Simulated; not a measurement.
# Zn_Li in LiF (Fm-3m), charge 0, part 2 of 2

One charge state (0) of a substitutional impurity in LiF (Fm-3m), run in a cell of 54 host atoms with 1 Li taken out and 1 Zn put in.

Plane-wave PAW DFT, PBEsol; relaxation and single points of a defect supercell.

So far: The starting structure; Relaxation, PBEsol.

**3. Single point**

Level of this step: plane-wave PAW DFT, PBEsol; single point of a neutral defect supercell on the structure relaxed with PBEsol; PAW set soft_1.

Defect states can disperse in a cell of this size, so the energy is taken again at a 2×2×2 shifted mesh, on the relaxed structure. This run also reports how far each state near the gap is spread, and the spin density at the nuclei.

The sampling is now a 2×2×2 shifted mesh.

Input file q0_M1.point/input.yaml:

```yaml
crystal:
  checkpoint: "../q0_M1.relax.run"
  host: checkpoint
basis:
  ecutwfc: 420
  xc_grid: 2
hamiltonian:
  xc: pbesol
  pseudopotentials: { kind: paw, paw: { folder: soft_1 }, xc_functional: pbe }
kpoints:
  mp_grid: { grid: [2, 2, 2], shift: [0.5, 0.5, 0.5] }
magnetization:
  spin_polarized: true
  initial_magnetization: 1
  spin_locking: { lock_magnetization: hard }
scf:
  occupations: { method: fermi_dirac, width: 0.01 }
  max_iter: 60
output:
  forces: true
  eigenvalues: true
  charged_corrections:
    epsilon: 2.09
    static_epsilon: 9.46
    defect_position: [0.666667, 0.666667, 0.333333]
  eigenstates: { localisation: true }
  populations: true
  efg: {}
checkpoint:
  read: "../q0_M1.relax.run"
  write: "../q0_M1.point.run"
  compress: false
  write_wavefunctions: false
  write_every: 100000
```

Launch:

```sh
> dft run input.yaml --threads 4 --pin off --max-ram 7536MiB --backend cpu --events-out ev --progress --plain --runs-dir out
```

Numbers of over 12 decimals in the logs are rounded to 6 here.

The program printed:

```text
[...]
crystal.checkpoint: the structure is that of <dir>, a `relax` run, at its step 6: its result, under pbesol at a charge of 0 e; 54 atoms read, 0 with a starting moment; crystal.structure_sha256 for this input is
[...]
Crystal: 54 atoms, lattice volume = 434.138 Å³
Basis set: ecut = 420 eV, 8441 PW (Γ), exchange–correlation on 120×120×120 points (8 copies of the dense FFT grid, shifted against one another)
Bands: 194, of which v1, the nominal top of the filled ones, is band 140 counted from 1 (139 counted from 0)
Symmetry: 1 space group operations
[...]
k-points: 4 of 8 (time reversal used)
[...]
Starting moments: Σ|m| = 1 μB on 54 of 54 sites; this step starts from the density that it was given
[...]
iter 1 solved again at ethr=7.25e-7 eV; its pass at ethr=3.10e-3 eV (dr2=2.02e-3 eV) is discarded
[...]
SCF iter   7: F=-30249.403131 eV  HF=-30249.403131 eV  |F-HF|=2.12e-9  |Δ(HF+E_count)|=   3.11e-9  Δρ=8.98e-7 (↑8.98e-7 ↓6.49e-7)  dr2=5.29e-9  dr2_m=1.33e-10  M=1.000 μB ∫|m|=1.022 μB  ethr=1.43e-11  ⟨swp⟩=3.0  Hψ=3392  notcnv=0
SCF 1 converged in 7 iterations: F = -30249.403131 eV  dr2 = 5.29e-9
[...]
SCF converged after 7 iterations
Stability checked in part: among states of this total moment the steps that led to this state did not find it unstable. No probe was made; neither looks for a lower state of another moment (fixed_total_moment; see scf.lower_state_search)
Magnetization: 1.0000 μB (140.0000 up, 139.0000 down)
Absolute magnetization: 1.0376 μB (∫|ρ↑−ρ↓|, with the PAW one-centre terms)
[...]
Per-site moments (μB) at R_I (Å): [(0.00149203, 0.766767), (0.000601826, 0.813636), (0.000117603, 0.825193), [... 51 left out ...]
Free energy (F): -30249.403131 eV
[...]
Internal energy: -30249.403131 eV  (E = F + TS)
E sigma→0 (E₀):  -30249.403131 eV
Fermi energy:    7.709261 (↑ 9.160485, ↓ 4.833649) eV
[...]
--- Forces (eV/Å), atoms counted from 1 ---
  atom   1  Li     0.00045812     0.00037582    -0.00363890
  atom   2  F     -0.00055985    -0.00040673     0.00107370
  [... 18 atoms left out ...]
  atom  21  Li    -0.00904075     0.00910826    -0.00007988
  [... 6 atoms left out ...]
  atom  28  F      0.00636851     0.00667978    -0.03437244
  [... 3 atoms left out ...]
  atom  32  F      0.00669278    -0.03455817     0.00635929
  [... 1 atom left out ...]
  atom  34  F      0.03448005    -0.00671809    -0.00647795
  [... 4 atoms left out ...]
  atom  39  Li    -0.00740594    -0.00019574    -0.00760494
  [... 4 atoms left out ...]
  atom  44  F     -0.03376045     0.00674821     0.00617288
  [... 1 atom left out ...]
  atom  46  F     -0.00672889     0.03402627    -0.00689817
  [... 3 atoms left out ...]
  atom  50  F     -0.00641117    -0.00656747     0.03443899
  atom  51  Zn    -0.00063914     0.00052521     0.00025912
  [... 1 atom left out ...]
  atom  53  Li    -0.00601646    -0.00637776    -0.00020052
  [... 1 atom left out ...]
  max |Σ_I F_I| component: 1.33e-7 eV/Å
--- PAW observables at the nuclei: V_zz in 10²¹ V/m², potentials from the cell's mean, atoms counted from 1 ---
  [... 40 lines on atoms farther from the defect left out ...]
  atom  21  Li V_zz =    +0.040992   η = 0.6791   by run symmetry: allowed
            electrostatic potential = -167.022110 V   contact ρ = 93.010014 e/Å³   contact ρ_s (e/Å³): all electrons +0.017568, valence +0.017413
  [... 12 lines on atoms farther from the defect left out ...]
  atom  28  F  V_zz =    +1.182367   η = 0.0022   by run symmetry: allowed
[...]
atom  32  F  V_zz =    +1.183874   η = 0.0035   by run symmetry: allowed
[...]
atom  34  F  V_zz =    +1.184346   η = 0.0024   by run symmetry: allowed
[...]
atom  39  Li V_zz =    +0.040218   η = 0.7798   by run symmetry: allowed
[...]
atom  44  F  V_zz =    +1.180166   η = 0.0026   by run symmetry: allowed
[...]
atom  46  F  V_zz =    +1.180682   η = 0.0034   by run symmetry: allowed
[...]
atom  50  F  V_zz =    +1.182269   η = 0.0021   by run symmetry: allowed
[...]
atom  51  Zn V_zz =    -0.032606   η = 0.0391   by run symmetry: allowed
[...]
atom  53  Li V_zz =    +0.040229   η = 0.7768   by run symmetry: allowed
[...]
--- Band table (eV; the first three rows and the last of 8) ---
[...]
[... further k-points left out ...]
--- Löwdin populations: 54 sites ---
  site symbol       q [e]    m [muB]
     0     Li      2.2216     0.0018
     1      F      7.7216     0.0012
  [... 18 atoms left out ...]
    20     Li      2.2381     0.0125
  [... 6 atoms left out ...]
    27      F      7.7146     0.0400
  [... 3 atoms left out ...]
    31      F      7.7146     0.0400
  [... 1 atom left out ...]
    33      F      7.7146     0.0400
  [... 4 atoms left out ...]
    38     Li      2.2380     0.0124
  [... 4 atoms left out ...]
    43      F      7.7146     0.0400
  [... 1 atom left out ...]
    45      F      7.7146     0.0400
  [... 3 atoms left out ...]
    49      F      7.7146     0.0400
    50     Zn     10.9604     0.5474
  [... 1 atom left out ...]
    52     Li      2.2381     0.0125
  [... 1 atom left out ...]
  spilling = 0.005917 (of n_electrons = 279.000000)
```

Wall time 64 s (4 threads of Arm Neoverse V1, shared host); peak memory 2 GiB; 3.9 min of CPU time.

Under PBEsol at a 2×2×2 shifted mesh the largest force component on this structure is 0.03 eV/Å.

States next to the filling edge at the first k-point, on the run's own zero (eigenstates.tsv). The participation number counts the atoms that a state is spread over, of 54; bands count from 0.

```csv
spin,band,energy (eV),occupation,participation,largest share on,share
down,133,1.203,1.00,22.9,F8,0.08
down,134,1.203,1.00,22.9,F20,0.08
down,135,1.288,1.00,28.5,F2,0.05
down,136,1.288,1.00,28.5,F12,0.05
down,137,1.703,1.00,5.7,Zn51,0.33
down,138,1.703,1.00,5.8,Zn51,0.33
down,139,7.942,0.00,5.5,Zn51,0.39
down,140,10.973,0.00,49.8,Zn51,0.05
down,141,11.419,0.00,33.1,Zn51,0.11
down,142,11.521,0.00,18.5,Zn51,0.16
down,143,11.521,0.00,18.5,Zn51,0.16
up,134,1.187,1.00,24.3,F20,0.08
up,135,1.272,1.00,28.4,F2,0.05
up,136,1.272,1.00,28.4,F12,0.05
up,137,1.593,1.00,6.2,Zn51,0.32
up,138,1.593,1.00,6.2,Zn51,0.32
up,139,7.387,1.00,5.3,Zn51,0.40
up,140,10.845,0.00,35.1,Zn51,0.10
up,141,11.178,0.00,14.5,Zn51,0.20
up,142,11.178,0.00,14.6,Zn51,0.20
up,143,11.225,0.00,39.8,Zn51,0.09
up,144,11.941,0.00,47.5,F26,0.04
```

Under PBEsol at the first k-point of a 2×2×2 shifted mesh, the highest filled state is spin up, spread over 5 of 54 atoms, and the lowest empty one, 0.56 eV above it, is spin down, spread over 6 of 54 atoms.

Valence electrons by atom (Löwdin), nearest atoms first, with the excess over far atoms of the same element, which can also hold differences between inequivalent host sites (the log counts sites from 0):

```csv
atom,distance from the centre (Å),electrons,excess
Zn51,0.01,10.960,-
F34,2.18,7.715,-0.007
F50,2.18,7.715,-0.007
F46,2.19,7.715,-0.007
F32,2.19,7.715,-0.007
F28,2.19,7.715,-0.007
F44,2.19,7.715,-0.007
Li39,2.87,2.238,0.017
```

The largest moments in the atoms' spheres: Zn51 0.21, F28 0.05, F32 0.05, F34 0.05, F46 0.05, F44 0.05 μB.

Isotropic hyperfine couplings from the contact spin densities (Fermi contact term with core polarisation, no dipolar part), the largest:

```csv
atom,isotope,distance from the centre (Å),contact spin density (e/Å³),A (MHz)
Zn51,67Zn,0.01,46.2,1918.7
F28,19F,2.19,1.34,834.5
F32,19F,2.19,1.34,834.3
F34,19F,2.18,1.34,834.2
F46,19F,2.19,1.34,834.2
F44,19F,2.19,1.34,834.1
F50,19F,2.18,1.34,834.0
F16,19F,3.47,0.0569,35.5
F30,19F,3.47,0.0569,35.5
F40,19F,3.48,0.0568,35.4
```

From the caveats of place-levels on the PBEsol run of this state at a 2×2×2 shifted mesh, each cut to its opening words:

- charge 0 (1 μB): its alignment with the host at atomic sites is doubtful: the cell is too small to show whether the defect's potential has decayed: take a larger one

**4. Summary of results**

```json
{
  "charge": "0",
  "total moment": "1.00 μB, locked in the input",
  "energy gained in the first finished relaxation of this state as set up": "1.24 eV, from the randomly displaced start",
  "largest displacement from the ideal sites": "0.18 Å",
  "neighbours of Zn51": "F 2.19, F 2.19, F 2.19, F 2.19, F 2.19, F 2.19 Å",
  "move of Zn51 off its site": "0.00 Å",
  "highest filled state at the first k-point": "spin up, spread over 5 of 54 atoms",
  "lowest empty state at the first k-point": "0.56 eV above it, spin down, spread over 6 of 54 atoms",
  "largest contact hyperfine coupling": "1919 MHz (67Zn, Zn51)"
}
```

What this shows: At charge 0 the cell relaxes by 1.24 eV from its start (a figure that depends in part on that start) in its first finished relaxation; after the last one (PBEsol) atoms stand up to 0.18 Å from the ideal sites; at the first k-point the highest filled state is spread over 5 of 54 atoms and the lowest empty one lies 0.56 eV above it. place-levels (PBEsol) holds charge 0 at 1 μB, and puts (+1/0) at 6.59 eV (no change of the lowest state) and (0/−1) at 6.43 eV (no change of the lowest state) above the valence top, with a gap of 9.06 eV. The energy fell by 1.243 eV from the randomly displaced start; against the sites as typed, F44 ends farthest off, by 0.18 Å, once the mean shift is taken out. What this leaves open: the images are only 8.5 Å apart; PBEsol makes the gap too small and tends to spread out bound carriers.

[Logs are printed without paths, hosts, clocks, repeated set-up lines and the standing remarks that a program may print on its own settings, such as how far it seeks lower states.]

[Hosts, paths, dates, database ids (printed as entryN), source tags and the programs' standing remarks are cut or masked in the printed files.]

[A defect's name tells the site on which it was built; relaxed atoms can leave that site.]

[For some hosts the program warned that the k-mesh of the response run may be too coarse for force constants and the static dielectric constant; such warnings are not shown here.]
